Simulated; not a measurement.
# TiPbO3 (P4mm): the dielectric response by several routes, part 2 of 2

Aim: the electronic dielectric constant of TiPbO3 (P4mm) by perturbation theory, a sum over states and the RPA step of G0W0.

Linear response on LDA, plane waves, PAW. Known limits of the many-body steps: not at the basis limit; no spin-orbit coupling; coarse k mesh.

So far. Step 2 (Response to a homogeneous field): One over ε∞ averages 0.14, under the quarter of exact exchange in PBE0, which by this rule of thumb may open the gap too far. Step 3 (Independent-particle spectrum): The sum gives ε∞ = 7.80 and 7.63 without local fields.

### Step 3. Independent-particle spectrum (continued)

Level of this step: independent-particle optics on LDA, plane waves, PAW.

The ε₂ has structure finer than the step of the table below, so its rows give means over 1 eV, whole bins alone (the curve runs from 0 to 25 eV). Peaks (eV: height): xx=yy 4.4: 13.2, 6.7: 10.9; zz 4.4: 13.6, 5.2: 12.8, 6.2: 12.9.

Independent particles, no local fields, Gaussian width 0.2 eV. The ε₂ by photon energy; means over each step:

```tsv
photon energy (eV)	xx=yy	zz
1	0	0
2	0.0543	0.0245
3	2.73	0.897
4	10.4	8.07
5	8.58	11.7
6	8.47	10.5
7	9.28	8.94
8	5.68	6.05
9	3.41	3.14
10	1.50	1.56
11	0.646	0.859
12	0.623	0.857
13	1.53	1.63
14	1.43	1.54
15	1.24	1.30
16	1.36	1.25
17	1.49	1.18
18	1.59	1.20
19	1.21	1.15
20	1.35	1.32
21	1.32	1.32
22	0.991	1.04
23	0.673	0.662
24	0.567	0.512
```

The loss function has structure finer than the step of the table below, so its rows give means over 0.5 eV, whole bins alone (the curve runs from 0 to 25 eV). Peaks (eV: height): xx=yy 11.40: 2.68, 14.20: 0.777, 22.30: 1.39; zz 11.40: 1.63, 14.30: 0.863, 22.30: 1.52.

Independent particles, no local fields, Gaussian width 0.2 eV. The loss function by photon energy; means over each step:

```tsv
photon energy (eV)	xx=yy	zz
1.5	0	0
2.0	3.0e-4	1.2e-4
2.5	0.00247	0.00130
3.0	0.0146	0.00474
3.5	0.0289	0.0151
4.0	0.0447	0.0283
4.5	0.0731	0.0521
5.0	0.109	0.0649
5.5	0.103	0.0917
6.0	0.0981	0.0819
6.5	0.0899	0.0890
7.0	0.103	0.108
7.5	0.133	0.126
8.0	0.154	0.127
8.5	0.162	0.152
9.0	0.191	0.182
9.5	0.202	0.218
10.0	0.326	0.311
10.5	0.427	0.464
11.0	0.846	0.776
11.5	1.92	1.37
12.0	0.731	0.879
12.5	0.433	0.569
13.0	0.378	0.399
13.5	0.493	0.484
14.0	0.665	0.655
14.5	0.637	0.748
15.0	0.566	0.640
15.5	0.550	0.694
16.0	0.474	0.641
16.5	0.497	0.711
17.0	0.512	0.614
17.5	0.519	0.653
18.0	0.529	0.647
18.5	0.652	0.646
19.0	0.734	0.674
19.5	0.590	0.588
20.0	0.657	0.612
20.5	0.693	0.684
21.0	0.705	0.669
21.5	0.707	0.661
22.0	1.08	1.01
22.5	1.34	1.36
23.0	1.24	1.33
23.5	1.22	1.35
24.0	1.23	1.22
24.5	1.08	1.03
```

Independent particles, no local fields, Gaussian width 0.2 eV. The ε₁ by photon energy:

```tsv
photon energy (eV)	xx=yy	zz
0	7.73	7.56
1	8.01	7.79
2	9.17	8.67
3	13.3	11.4
4	11.1	14.3
5	3.23	7.26
6	4.27	5.63
7	-1.55	-1.45
8	-2.19	-3.33
9	-2.37	-2.67
10	-1.48	-1.61
11	-0.712	-0.697
12	0.697	0.465
13	1.37	1.21
14	0.232	-0.0663
15	0.806	0.547
16	1.05	0.677
17	0.810	0.727
18	0.648	0.649
19	0.508	0.638
20	0.380	0.582
21	0.379	0.487
22	-0.122	-0.214
23	0.303	0.214
24	0.370	0.387
25	0.475	0.558
```

### Step 4. RPA screening from the G0W0 run

G0W0 replaces the xc potential by the self-energy, built once from these orbitals. Only a window of levels is corrected, while the sums run over the empty bands that the input names.

This step: G0W0 on LDA, plane waves, PAW.

Input file input.yaml:

```yaml
crystal:
  lattice:
    - [3.8992, 0.0, 0.0]
    - [0.0, 3.8992, 0.0]
    - [0.0, 0.0, 4.1499]
  atoms:
    - { symbol: Ti, position: [0.5, 0.5, 0.5382] }
    - { symbol: Pb, position: [0.0, 0.0, 0.0] }
    - { symbol: O, position: [0.5, 0.5, 0.113] }
    - { symbol: O, position: [0.5, 0.0, 0.615] }
    - { symbol: O, position: [0.0, 0.5, 0.615] }
kpoints:
  mp_grid: { grid: [4, 4, 4] }
hamiltonian:
  xc: lda
scf:
  occupations: { method: fixed }
gw:
  n_empty_bands: 499
  ecut_chi: 230.0
  qp_bands: [v2, c2]
  qp_kpoints: band_edges
  screening: { model: contour_deformation }
```

Command:

```console
> dft run input.yaml --threads 3 --pin off --max-ram 92160MiB --backend cuda --events-out ev --progress --plain --runs-dir out --devices 1 --max-vram 13GiB  # rebuilt from the run's record
```

Numbers of over 12 decimals in the logs are rounded to 6 here.

Output:

```text
GPUs: using 1 of 1 available (devices: 1).
[...]
GPU FFT provider: cuFFT
GPU libraries: cuBLAS 13.8.2, cuFFT 12.4.0, cuSOLVER 12.3.4
Crystal: 5 atoms, lattice volume = 63.094 Å³
Basis set: ecut = 420 eV, 1261 PW (Γ)
Bands: 27, of which v1, the nominal top of the filled ones, is band 22 counted from 1 (21 counted from 0)
Symmetry: 8 space group operations
[...]
k-points: 18 of 64 (time reversal used)
[...]
1    24     13.2115   -14.2436    -7.0127   -22.5088  0.7093    14.5021    14.4640  root
[...]
17    21      9.2763   -25.7585     4.3082   -21.0645  0.7145     8.8879     8.8905  root
    17    22      9.4820   -25.9379     4.3413   -21.2462  0.7132     9.1295     9.1317  root
    17    23     13.4258   -13.4887    -7.7602   -22.5559  0.7042    14.7800    14.7329  root
    17    24     13.4258   -13.4887    -7.7602   -22.5559  0.7042    14.7800    14.7329  root
[key lines of the parts left out:]
SCF converged after 8 iterations
Free energy (F): -15722.786168 eV
Fermi energy:    10.003181 eV
```

Run time: 25 s. Hardware: 1 × NVIDIA H100 80GB HBM3 (shared by 6 runs) with 3 threads of AMD EPYC 7R13 (Zen 3), shared host; peak memory 2 GiB.

This step gave:

```yaml
bands_summed: 521
rpa_eps_infinity_on_this_mesh_eigenvalues: 6.756, 7.344, 7.344
plane_waves_in_the_screening_matrix: 487
g0w0_gap_on_the_mesh: 3.392 eV
k_of_the_valence_top: 0, -0.5, 0
k_of_the_conduction_bottom: 0, 0, 0
starting_gap_on_the_mesh: 1.697 eV
least_direct_g0w0_gap_on_the_computed_points: 3.821 eV
```

The gap on the mesh goes from 1.70 eV to 3.39 eV, a correction of +1.69 eV. Between the two edge states, bare exchange in place of the xc potential would open the gap by 11.48 eV, and correlation takes back 9.78 eV.

Mean over the mesh in bins of 0.25 1/Å. Table of static inverse dielectric function, diagonal by length of q+G:

```tsv
length of q+G (Å⁻¹)	static inverse dielectric function, diagonal
0.50	0.199
0.78	0.259
1.25	0.385
1.50	0.450
2.02	0.579
2.26	0.629
2.51	0.683
3.00	0.764
3.25	0.797
3.50	0.823
4.00	0.865
4.25	0.882
4.75	0.909
5.01	0.920
5.26	0.931
5.75	0.947
6.00	0.954
6.25	0.960
6.75	0.970
7.00	0.975
7.50	0.982
7.70	0.984
```

### Step 5. The values together

Times are wall times on 1 × NVIDIA H100 80GB HBM3 (shared by 6 runs) with 3 threads of AMD EPYC 7R13 (Zen 3), shared host, good to a factor of about two.

```tsv
method	mesh	ε∞, low	middle	high	mean	time
perturbation theory (local fields and xc kernel)	6×6×6 (response on 216 points)	6.81	7.38	7.38	7.19	16 s
sum over states (no local fields)	6×6×6	7.63	7.80	7.80	7.74	16 s
RPA with local fields, on the GW mesh	4×4×4	6.76	7.34	7.34	7.15	25 s
```

### Step 6. Outcome

```yaml
perturbation_theory_local_fields_and_xc_kernel: 6.81, 7.38, 7.38
sum_over_states_no_local_fields: 7.63, 7.80, 7.80
rpa_with_local_fields_on_the_gw_mesh: 6.76, 7.34, 7.34
```

In words: Mean Born effective charge: Ti1 5.85, Pb2 3.64, O3 -2.89, O4 -3.30 e. Distinct peaks of the ε₂ (xx=yy) stand at 4.4 and 6.7 eV; the one at 4.4 eV is strongest. The most distinct maxima of the loss function (xx=yy) lie at 11.4, 14.2 and 22.3 eV, the highest at 11.4 eV. The sum without local fields gives 7.74 in the mean against 7.19 by perturbation theory; local fields lower ε∞ and the xc kernel gives part of it back, though the sum also carries the error of its own mesh. The RPA values on the 4×4×4 mesh average 0.99 times those of perturbation theory (means 7.15 and 7.19). Without the xc kernel RPA should lie a little lower, and the mean does, by little. Ions are clamped, so the lattice part of the static constant is not in these numbers.

[Paths, hosts, dates, memory and timing lines, banners, echoed tables and standing remarks are left out of the program output.]

[Logs are printed without paths, hosts, clocks, repeated set-up lines and the standing remarks that a program may print on its own settings, such as how far it seeks lower states.]

[Runs of the session that timed out or met a known fault of the program may be left out.]

[Cells called generated may have been cut or substituted from an entry of the Crystallography Open Database or the Materials Project.]

[Hosts, paths, dates, database ids (printed as entryN), source tags and the programs' standing remarks are cut or masked in the printed files.]
